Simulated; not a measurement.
## InCl with random displacements of 0.13 Å: unfolded bands

How much of the parent's band structure survives atomic motion in InCl with random displacements of 0.13 Å? Spin–orbit coupling is left out of the bands unless a step names it.

Calculated with an electronic-structure code; DFT, r2SCAN, plane-wave PAW, default files, scalar-relativistic.

## Step 1: Set-up

The cell holds 16 atoms: 8 In and 8 Cl. Cell: a = 6.599 Å, b = 8.823 Å, c = 10.102 Å, α = 64.1°, β = 98.4°, γ = 109.5°. It derives from InCl. How the cell was made: thermal; rms displacement (Å): 0.13.

## Step 2: Effective bands

The supercell folds the bands of 4 small cells together. Projecting each state on the small cell's wave vectors undoes that and gives the initial-state part of what angle-resolved photoemission maps, without matrix elements.

Input file input.yaml:

```yaml
crystal:
  lattice:
    - [-2.205718, -6.219938, 0.0]
    - [8.822872, 0.0, 0.0]
    - [4.411436, 0.0, 9.088292]
  atoms:
    - { symbol: In, position: [0.2293503007, 0.107398664, 0.3887883418] }
    - { symbol: In, position: [0.2470486206, 0.629866713, 0.3750055289] }
    - { symbol: In, position: [0.2254484743, 0.370174706, 0.8617673032] }
    - { symbol: In, position: [0.2244016757, 0.8641267618, 0.888060786] }
    - { symbol: In, position: [0.7665972709, 0.1379841859, 0.1127176163] }
    - { symbol: In, position: [0.7958739542, 0.6510584348, 0.1341477155] }
    - { symbol: In, position: [0.7833846968, 0.3832254145, 0.6196285792] }
    - { symbol: In, position: [0.7681702861, 0.8742560003, 0.6241395818] }
    - { symbol: Cl, position: [0.7109996974, 0.2488990222, 0.3829260559] }
    - { symbol: Cl, position: [0.6795596114, 0.7295714836, 0.3654595302] }
    - { symbol: Cl, position: [0.6863858587, 0.4833258375, 0.8706936882] }
    - { symbol: Cl, position: [0.6867654782, 0.9844392209, 0.8912666128] }
    - { symbol: Cl, position: [0.3229018331, 0.0257037173, 0.1263629147] }
    - { symbol: Cl, position: [0.3020524249, 0.5037937706, 0.1399792017] }
    - { symbol: Cl, position: [0.3184050038, 0.2603826678, 0.6263626904] }
    - { symbol: Cl, position: [0.3139490039, 0.7575857249, 0.6318629072] }
kpoints:
  mp_grid: { grid: [4, 4, 4] }
scf:
  occupations: { method: fermi_dirac, width: 0.02 }
  n_extra_bands: 25
hamiltonian:
  xc: r2scan
  pseudopotentials: { kind: paw }
output:
  forces: true
  stress: true
  dos:
    projected: true
    de: 0.05
    e_range: [-30, 12]
    method: { smearing: { sigma: 0.1, scheme: gaussian } }
  eigenstates:
    kpoints:
      - [0.0, 0.0, 0.0]
      - [-0.08333333, 0.0, 0.0]
      - [-0.16666667, 0.0, 0.0]
      - [-0.25, 0.0, 0.0]
      - [-0.33333333, 0.0, 0.0]
      - [-0.41666667, 0.0, 0.0]
      # [... 22 more points ...]
      - [-0.21107925, -0.155683, 0.4221585]
      - [-0.281439, 0.125756, -0.437122]
    e_range: [-7.0, 6.0]
    unfold: { supercell_matrix: [[0, -1, 0], [2, 2, 0], [1, 1, 2]] }
  write_density: true
  write_potential: true
  elf: true
  volumetric_format: npy
```

Run with:

```console
$ dft run input.yaml --threads 4 --pin off --max-ram 10240MiB --backend cpu --events-out ev --progress --plain --runs-dir out
```

Numbers of over 12 decimals in the logs are rounded to 6 here.

The program printed:

```text
scf.n_extra_bands = 25 over 80 filled bands (N_el = 160.0): the run solves 105 bands
Engine: dft, x86_64-unknown-linux-gnu
Pseudopotentials: kind: paw
Pseudopotential: In, paw, valence charge 13, recommended cutoff 500 eV (meta_gga), In.paw
Pseudopotential: Cl, paw, valence charge 7, recommended cutoff 500 eV (meta_gga), Cl.paw
Functional definition: r2SCAN
  parameter k0 = 0.174
  parameter k1 = 0.065
  parameter a1 = 4.9479
  exchange = r2scan_x(k0 = k0, k1 = k1, a1 = a1)
  correlation = r2scan_c
Crystal: 16 atoms, lattice volume = 498.745 Å³
Basis set: ecut = 500 eV, 12643 PW (Γ), exchange–correlation on 200×288×300 points (64 copies of the dense FFT grid, shifted against one another)
Bands: 105, of which v1, the nominal top of the filled ones, is band 80 counted from 1 (79 counted from 0)
Symmetry: 1 space group operations
Space group: P1 (ITA 1), of the structure as read, at distance tolerance 7.9e-5 Å
k-points: 36 of 64 (time reversal used)
Non-local potential: In, projectors of the file, l = 0: 2, l = 1: 2, l = 2: 2, l = 3: 2
Non-local potential: Cl, projectors of the file, l = 0: 2, l = 1: 2, l = 2: 2
PAW form: soft (Blöchl's): semilocal exchange-correlation on the pseudo side does not see the compensation charge
PAW frozen core: In, regenerated for the run's functional (the file was generated under x = pbe(κ = 0.804, μ = 0.219515), c = pbe(β = 0.066725))
PAW frozen core: Cl, regenerated for the run's functional (the file was generated under x = pbe(κ = 0.804, μ = 0.219515), c = pbe(β = 0.066725))
PAW one-centre angular grid: In, 590 points (default); XC on 289 of its mesh's 2783 points in the sphere
PAW one-centre angular grid: Cl, 302 points (default); XC on 160 Gauss nodes
Initial density: superposition of atomic densities (neutral atoms: chi_scale 0, normalization atom), corrected by the library's trained network
Initial wavefunctions: pseudopotential atomic-orbital guess
Functional: x = r2scan, c = r2scan; τ floored in thin density (d = 2e-4 eV/Å³)
SCF iter   1: F=—  HF=-53578.008169 eV  |F-HF|=—  |Δ(HF+E_count)|=         —  Δρ=5.33e-3  dr2=9.93e-2  dr2_τ=9.48e-3  ethr=1.77e-3  ⟨swp⟩=6.2  Hψ=14102  notcnv=0  defer=123
preconditioner: auto → Resta (q_TF=auto, 2.257 Å⁻¹)  ε∞=3.1  [insulator: Δε(μ)=1.593 eV  Ē_g=14.533 eV  σ=0.020 eV  W_gap=1.00  n_scr=102 (ndim 8)  ℏωp=21.0 eV  f_vac=0.028  D(μ)=0.00/eV (n_scr^D=0)  ε∞_Penn≈3.1]
SCF iter   2: F=—  HF=-53578.047613 eV  |F-HF|=—  |Δ(HF+E_count)|=   3.94e-2  Δρ=2.27e-3  dr2=1.74e-2  dr2_τ=8.37e-4  ethr=6.20e-5  ⟨swp⟩=3.5  Hψ=9142  notcnv=0  defer=656
SCF iter   3: F=—  HF=-53578.049303 eV  |F-HF|=—  |Δ(HF+E_count)|=   1.69e-3  Δρ=6.62e-4  dr2=1.71e-3  dr2_τ=1.31e-4  ethr=1.09e-5  ⟨swp⟩=3.0  Hψ=5960  notcnv=0  defer=656
SCF iter   4: F=—  HF=-53578.049901 eV  |F-HF|=—  |Δ(HF+E_count)|=   5.98e-4  Δρ=9.50e-5  dr2=5.67e-5  dr2_τ=1.04e-5  ethr=1.07e-6  ⟨swp⟩=2.0  Hψ=4276  notcnv=0  defer=656
SCF iter   5: F=—  HF=-53578.050082 eV  |F-HF|=—  |Δ(HF+E_count)|=   1.81e-4  Δρ=3.75e-5  dr2=5.93e-6  dr2_τ=2.54e-7  ethr=3.55e-8  ⟨swp⟩=2.0  Hψ=6004  notcnv=0  defer=656
SCF iter   6: F=—  HF=-53578.050088 eV  |F-HF|=—  |Δ(HF+E_count)|=   5.87e-6  Δρ=7.79e-6  dr2=4.27e-7  dr2_τ=5.70e-8  ethr=3.71e-9  ⟨swp⟩=2.0  Hψ=5968  notcnv=0  defer=656
SCF iter   7: F=-53578.050088 eV  HF=-53578.050088 eV  |F-HF|=4.97e-9  |Δ(HF+E_count)|=   3.76e-8  Δρ=2.47e-6  dr2=4.73e-8  dr2_τ=2.73e-9  ethr=6.25e-11  ⟨swp⟩=16.6  Hψ=31454  notcnv=0
SCF 1 converged in 7 iterations: F = -53578.050088 eV  dr2 = 4.73e-8
  greatest PAW one-centre occupation: 0.985 electrons in one spin orbital (limit 2), on the In atom at site 0 (counted from 0), in its partial waves of l = 2
NSCF: frozen V_eff on 30 k-points
SCF converged after 7 iterations
Free energy (F): -53578.050088 eV
Harris-Foulkes:  -53578.050088 eV  (|F-HF|=4.97e-9)
Internal energy: -53578.050088 eV  (E = F + TS)
E sigma→0 (E₀):  -53578.050088 eV
Fermi energy:    5.176397 eV
--- Per-component energies (eV) ---
  E_band       = -900.953985
  E_kinetic    = 3186.985576
  E_local      = -12606.995612  (includes V_loc(G=0)·N_el)
  E_nonlocal   = 3156.282475
  E_hartree    = 4780.087068
  E_xc         = -2445.303489
  E_vxc        = -1934.845854  (∫ρ·V_xc dr)
  E_paw        = -38754.773401  (= ΣΔE_a)
  E_vpaw       = -2379.939260  (= ΣTr[D̂ρ^β])
  E_aug_tail   = 0.000359  (compensation charges beyond the density's cutoff)
  E_vtau       = 117.383192  (kinetic-family band-sum trace: ∫τ·v_τ [+ j·A + Jᵃ·Aᵃ] dr)
  E_ewald      = -10900.966175
  E_core_change = 6.633112  (= ΣΔE_core)
  E_smearing   = -0.000000  (= −TS)
  E_closure    = 0.000000  (closes the sum)
  Σ components = -53578.050088   (vs F -53578.050088, Δ=0.00e0)
--- Forces (eV/Å), atoms counted from 1 ---
  atom   1  In     0.18866669    -0.14443254    -0.17689425
  atom   2  In    -0.17066796     0.29818684    -0.08759663
  atom   3  In     0.03752659    -0.12898344     0.13834408
  atom   4  In    -0.06369669    -0.14104430     0.01626737
  atom   5  In     0.17529589    -0.18659776     0.01064530
  atom   6  In    -0.21659372     0.28880741     0.01475373
  atom   7  In    -0.06243902     0.08968754    -0.01300002
  atom   8  In     0.04404256     0.03045629     0.07604066
  atom   9  Cl    -0.06056870     0.24361103     0.05490191
  atom  10  Cl     0.06792745    -0.17890654     0.15128319
  atom  11  Cl     0.04768476     0.10261991    -0.00462050
  atom  12  Cl    -0.10069094     0.12206630    -0.13098944
  atom  13  Cl    -0.08024615     0.08186163    -0.02427025
  atom  14  Cl     0.09455376    -0.23762870    -0.06165981
  atom  15  Cl     0.03755950    -0.07638162    -0.00484571
  atom  16  Cl     0.06164639    -0.16332359     0.04165395
  max |Σ_I F_I| component: 1.36e-5 eV/Å
--- Stress (GPa, compression-positive) ---
       -0.894253       0.056458       0.105555
        0.056458      -0.865509      -0.019585
        0.105555      -0.019585      -0.913122
  P = ⅓ Tr σ = -0.8910 GPa (-8.910 kbar)
--- Band table (eV; the first three rows and the last of 36) ---
  k-point 0: bands = [... 76 lower, 3.2456, 3.3610, 3.3993, 3.4128, 6.9668, 7.0271, 7.1714, 7.3170, ... 21 higher]
  k-point 1: bands = [... 76 lower, 2.9657, 3.3891, 3.5887, 3.9605, 6.6271, 6.8750, 7.3050, 7.3845, ... 21 higher]
  k-point 2: bands = [... 76 lower, 2.9414, 3.4956, 3.5812, 4.3211, 6.3864, 7.0971, 7.2648, 7.3780, ... 21 higher]
  k-point 35: bands = [... 76 lower, 3.3130, 3.3527, 3.6318, 3.6749, 6.7870, 6.8626, 6.9329, 7.0052, ... 21 higher]
```

Wall time 2.7 min (4 threads of AMD EPYC 7B13 (Zen 3), shared host); peak memory 3.8 GiB.

The column dr2 measures how far the density is from self-consistency, as an energy; F and HF (Harris–Foulkes) agree once it is small.

Numbers from this step:

* free energy: -53578.0501 eV
* Fermi energy: 5.176 eV
* symmetry operations: 1
* pressure: -0.8910 GPa
* gap on the k-mesh: 1.604 eV
* zero of energy: valence-band maximum
* share of occupied states in no projected shell: 0.0015 of the occupied states in the window

A(k,E), total over k along the path and E. Zero: valence-band maximum.

Values in eV⁻¹, 12 rows by 16 columns, each cell a mean:
```
1.1 1.5 2.2 1.6 0.6 0.2 1.1 1.6 1.6 1.0 0.6 1.0 1.3 0.3 1.4 1.1
2.0 1.9 1.8 0.9 0.7 1.4 2.0 1.9 1.6 2.1 2.9 1.9 1.4 1.7 1.8 2.5
1.0 0.7 0.6 1.9 2.0 1.6 1.0 0.9 1.5 1.4 0.7 1.8 2.1 0.5 0.3 0.2
0.1 0.6 0.9 1.0 1.3 0.7 0.7 0.2 0.2 1.0 1.8 1.0 0.5 1.7 1.5 0.5
0.0 0.0 0.1 0.0 0.6 1.0 0.2 0.0 0.0 0.1 0.1 0.0 0.0 0.1 0.4 1.4
0.0 0.0 0.0 0.0 0.1 0.1 0.0 0.0 0.0 0.0 0.0 0.0 0.0 0.0 0.0 0.0
0.2 0.1 0.1 0.6 0.8 1.0 0.7 0.2 0.3 0.8 0.3 0.1 0.1 0.1 0.2 1.1
0.9 1.0 1.8 1.3 1.0 0.9 0.6 0.8 0.8 0.9 1.6 1.6 0.6 1.4 1.7 1.0
1.2 1.6 1.1 1.0 1.2 1.3 1.6 1.3 1.4 1.1 0.9 0.7 1.4 0.8 1.0 1.6
3.4 3.1 2.9 2.9 2.8 2.5 2.2 2.8 2.4 2.5 2.8 3.2 2.7 2.0 2.2 2.1
2.0 1.1 1.0 0.9 0.6 0.5 2.1 2.4 2.4 1.1 0.4 0.9 2.7 3.3 1.2 0.2
0.2 0.9 0.9 1.0 1.5 1.4 0.6 0.2 0.2 1.2 1.6 1.4 0.3 0.2 1.3 1.8
```
Columns: k along the path (Å⁻¹) from 0 to 4.04 (not evenly spaced); rows upwards: E (eV) from -5.90 to 6.16.

Peaks of A(k,E) at the labelled points: for each region the eleven nearest the zero at most, each over 6 % of that point's highest, and the highest may be left out; weight and spread sum the levels within three half widths or 0.3 eV, so near peaks share levels. Peaks of the spectral function, the first 40 of 88 rows:

```csv
point,weight on,E (eV),A (1/eV),weight near the peak,rms spread of levels (eV)
Γ,total,-4.02,5.89,2.409,0.176
Γ,total,-3.76,5.125,1.948,0.167
Γ,total,-3.58,3.001,2.131,0.179
Γ,total,-3.36,5.047,1.63,0.154
Γ,total,-3.06,4.413,2.606,0.203
Γ,total,-2.92,4.211,2.119,0.125
Γ,total,-2.78,5.628,2.005,0.114
Γ,total,-1.3,1.468,0.403,0.136
Γ,total,-0.98,4.465,0.804,0.035
Γ,total,3.6,3.186,0.588,0.078
Γ,total,3.92,2.922,0.564,0.089
Y,total,-3.5,9,1.926,0.091
Y,total,-3.3,1.577,2.097,0.177
Y,total,-2.98,6.314,1.98,0.127
Y,total,-2.74,4.442,1.856,0.119
Y,total,-1.66,6.57,1.808,0.068
Y,total,-1.56,6.022,1.808,0.068
Y,total,-1.2,0.759,0.134,0.04
Y,total,-1.14,0.688,0.146,0.087
Y,total,2.56,5.825,0.927,0.033
Y,total,3,0.551,0.121,0.092
Y,total,3.62,0.974,0.229,0.095
C_0,total,-3.28,4.421,2.488,0.135
C_0,total,-3.12,5.385,3.104,0.153
C_0,total,-3.02,6.692,2.989,0.14
C_0,total,-2.7,3.6,1.699,0.114
C_0,total,-1.92,0.798,0.239,0.102
C_0,total,-1.68,0.897,1.015,0.15
C_0,total,-1.48,5.023,0.909,0.089
C_0,total,-0.04,5.979,0.938,0
C_0,total,2.08,5.891,0.921,0
C_0,total,2.42,0.957,0.131,0.027
C_0,total,2.82,5.05,0.957,0.039
SIGMA_0,total,-3.28,4.421,2.488,0.135
SIGMA_0,total,-3.12,5.385,3.104,0.153
SIGMA_0,total,-3.02,6.692,2.989,0.14
SIGMA_0,total,-2.7,3.6,1.699,0.114
SIGMA_0,total,-1.92,0.798,0.239,0.102
SIGMA_0,total,-1.68,0.897,1.015,0.15
SIGMA_0,total,-1.48,5.023,0.909,0.089
```

Edge weights, by row:

```csv
state (among the solved points),E (eV),k1,k2,k3,weight
valence top,-0.005,0.2463,0.2463,0,0.939
valence top,-0.005,0.7463,0.2463,0.75,0.026
valence top,-0.005,0.7463,0.2463,0.25,0.023
valence top,-0.005,0.2463,0.2463,0.5,0.012
conduction bottom,1.723,0.2111,0.2111,0,0.961
conduction bottom,1.723,0.7111,0.2111,0.25,0.016
conduction bottom,1.723,0.7111,0.2111,0.75,0.014
```

The DOS has structure finer than the step of the table below, so its rows give means over 1 eV, whole bins alone (the curve runs from -17.8 to 6.33 eV). Peaks (eV: height): total -15.7: 28.1, -14.3: 223, -3.1: 31.6; Cl 3p -4.8: 7.75, -3.1: 29.1, -1.7: 5.97; In 5s -5.2: 5.37, -1.7: 4.71, -0.8: 6.59, -0.4: 2.06; In 5p -3.7: 2.77, 3.1: 11.6, 4.3: 13.0, 5.2: 9.07; Cl 3s -15.7: 23.9, -14.2: 3.51.

DOS against E, zero at the valence-band maximum; means over each step; values in states/eV/cell:

```csv
E (eV),total,Cl 3p,In 5s,In 5p,Cl 3s,In 4d
-17,0,0,0,0,0,0
-16,9.64,0.00545,0.117,0.707,8.17,0.629
-15,14.8,0.00974,0.0434,0.414,5.40,8.93
-14,71.6,0.0731,0.0112,0.0849,1.06,70.3
-13,0,0,0,0,0,0
-12,0,0,0,0,0,0
-11,0,0,0,0,0,0
-10,0,0,0,0,0,0
-9,0,0,0,0,0,0
-8,0,0,0,0,0,0
-7,0,0,0,0,0,0
-6,2.06,0.930,1.01,0.106,0.0124,0.00296
-5,12.2,6.44,4.48,1.04,0.157,0.0138
-4,11.6,8.90,0.887,1.74,0.0607,0.0197
-3,22.3,20.3,0.344,1.44,0.0327,0.0439
-2,6.64,3.43,2.43,0.682,0.0468,0.00633
-1,8.27,3.13,4.35,0.668,0.0522,0.00552
0,0.949,0.290,0.600,0.0477,0.00553,3.4e-4
1,0.00919,2.7e-4,2.2e-4,0.00743,0.00104,0
2,3.20,0.212,0.169,2.50,0.236,0.00197
3,11.4,1.00,0.708,8.85,0.407,0.00686
4,12.8,1.41,0.457,10.3,0.107,0.00481
5,9.33,0.666,0.0821,7.58,0.0666,0.00248
```

Simulated valence spectra by photon energy, shown to 13 eV, since a deeper line would dwarf them at some energies; the 100 % can be that line's tail at the edge; this run's widths, added to any smearing of the DOS itself: Gaussian 0.6 eV, Lorentzian 0.1 eV plus 0.08 an eV of depth. Intensity against binding energy, zero at the valence-band maximum; values in % of the maximum within 13 eV:

```csv
binding energy (eV),21.2 eV,100 eV,250 eV,1486.7 eV,5414.7 eV
-1.0,0.853,1.38,1.45,1.30,2.13
-0.5,1.30,1.96,2.05,1.70,3.45
0.0,3.38,4.76,5.05,3.92,12.3
0.5,10.8,14.6,15.5,11.4,42.2
1.0,19.0,24.1,25.5,17.3,62.7
1.5,25.4,29.8,31.1,18.1,58.3
2.0,26.0,29.0,29.8,14.7,39.6
2.5,48.4,49.4,49.6,16.7,22.9
3.0,97.0,97.1,97.1,29.7,31.4
3.5,83.8,84.0,84.2,27.3,33.2
4.0,50.0,51.3,51.9,19.7,32.9
4.5,34.2,37.7,38.6,18.4,44.5
5.0,30.5,35.5,36.7,20.1,57.3
5.5,19.9,24.4,25.4,15.6,46.0
6.0,8.26,11.1,11.6,8.29,21.0
6.5,3.27,5.41,5.68,5.23,9.50
7.0,1.81,3.98,4.20,4.76,6.90
7.5,1.21,3.59,3.82,4.97,6.38
8.0,0.883,3.59,3.85,5.50,6.58
8.5,0.679,3.83,4.12,6.28,7.20
9.0,0.541,4.27,4.61,7.36,8.19
9.5,0.442,4.95,5.35,8.83,9.63
10.0,0.369,5.93,6.43,10.9,11.7
10.5,0.314,7.36,7.99,13.7,14.6
11.0,0.270,9.50,10.3,18.0,18.9
11.5,-,12.8,14.0,24.6,25.6
12.0,-,18.5,20.1,35.8,36.7
12.5,-,28.9,31.5,56.5,57.3
```

Maxima picked by a test of local sharpness, so broad peaks and shoulders can be missing; peaks within 0.45 eV of a curve's cut are left out. Valence peaks, by row:

```csv
photon energy (eV),binding energy (eV),height (% of the maximum within 13 eV),main shell,its share (%)
21.2,3.148,100,Cl 3p,98.79
21.2,1.698,26.86,Cl 3p,97.25
100,14.35,216.3,In 4d,93.8
100,3.148,100,Cl 3p,97.8
100,1.698,30.9,Cl 3p,83.71
250,14.35,235.8,In 4d,94.02
250,3.148,100,Cl 3p,97.05
250,1.648,32.08,Cl 3p,79.53
1487,14.35,428.2,In 4d,96.71
1487,4.948,20.23,In 5s,40.67
1487,3.148,30.81,Cl 3p,81.91
1487,1.548,18.17,In 5s,48.99
5415,14.35,425.1,In 4d,90.58
5415,5.048,57.63,In 5s,77.9
5415,3.298,33.68,Cl 3p,47.41
5415,0.9976,62.85,In 5s,87.73
```

Shapes are the site's partial DOS without matrix elements, which overweights lines from ligand s bands. The intensity by emission energy less the core level's binding energy, zero at the valence-band maximum; read off at these points; values in % of the unpolarised maximum:

```csv
emission energy less the core level's binding energy (eV),Cl K-beta,"Cl K-beta, E along x","Cl K-beta, E along y","Cl K-beta, E along z","Cl L2,3"
-17.0,0.269,0.261,0.283,0.262,21.9
-16.0,0.343,0.327,0.373,0.329,78.6
-15.0,0.475,0.449,0.523,0.452,72.5
-14.0,0.585,0.552,0.648,0.556,27.1
-13.0,0.565,0.548,0.595,0.551,9.50
-12.0,0.653,0.641,0.673,0.644,4.60
-11.0,0.827,0.814,0.849,0.817,2.74
-10.0,1.11,1.09,1.14,1.10,1.82
-9.0,1.59,1.56,1.65,1.57,1.31
-8.0,2.53,2.46,2.65,2.46,0.999
-7.0,4.80,4.65,5.17,4.59,0.825
-6.0,13.9,13.2,15.7,12.7,0.958
-5.0,36.7,33.8,40.7,35.6,2.70
-4.0,61.1,60.9,59.7,62.7,1.48
-3.2,99.3,104,89.1,105,1.09
-3.0,97.4,102,88.5,102,0.988
-2.0,37.9,42.5,36.2,35.2,1.09
-1.0,24.0,20.4,26.5,25.2,1.16
0.0,7.68,7.84,7.94,7.25,0.330
1.0,2.98,2.98,3.00,2.95,0.220
```

The broadened DOS, unweighted empty DOS by E, zero at the valence-band maximum; read off at these points:

E (eV), broadened DOS, unweighted empty DOS (states/eV/cell) and a bar:
```
    -0.97        0.0 
    -0.67        0.0 
    -0.37        0.0 
     0.03        0.0 
     0.33        0.0 
     0.63        0.0 
     0.93        0.0 
     1.23        0.1 
     1.63        0.8 ##
     1.93        2.5 ######
     2.23        5.1 ############
     2.53        8.1 ##################
     2.83       10.4 #######################
     3.13       12.1 ############################
     3.53       12.4 ############################
     3.83       12.0 ###########################
     4.13       12.9 #############################
     4.23       13.2 ##############################
     4.43       12.8 #############################
     4.73       10.1 #######################
     5.13        8.9 ####################
     5.43        8.8 ####################
     5.73        8.4 ###################
```

ELF in the ab plane at fractional z = 0.126, with atoms of In and Cl within 0.2 Å of it. It is the smooth field of the valence electrons, not physical close to the nuclei.

Ten even steps from '0' (0.01) to '9' (0.87), each cell a mean:
```
038999998301222100
027999985100000000
013688741000000000
101233200000001222
310000000000012334
420000000000123333
420000111001231133
420014664112310023
410268997312200034
202799999512311234
016997899512333343
038984799411233330
059997998301122100
158999985100000000
036899852000000000
002555310000000121
100010000000023444
410000000000233345
520001232101332334
510025776312310134
400379998512100134
202799999622100245
005997589612323344
027995599512333331
```
Columns run along a (6.6 Å), rows up along b (8.8 Å). Atoms in or near the plane, at fractional coordinates: In at (0.77, 0.14), In at (0.80, 0.65), Cl at (0.32, 0.03), Cl at (0.30, 0.50).

[end of part 1 of 2]

[Logs are printed without paths, hosts, clocks, repeated set-up lines and the standing remarks that a program may print on its own settings, such as how far it seeks lower states.]

[Hosts, paths, dates, database ids (printed as entryN), source tags and the programs' standing remarks are cut or masked in the printed files.]

[Maps of the electrostatic potential energy from the program leave out the sawtooth potential of an applied field or a dipole correction, so their vacuum need not be flat; work functions include it.]
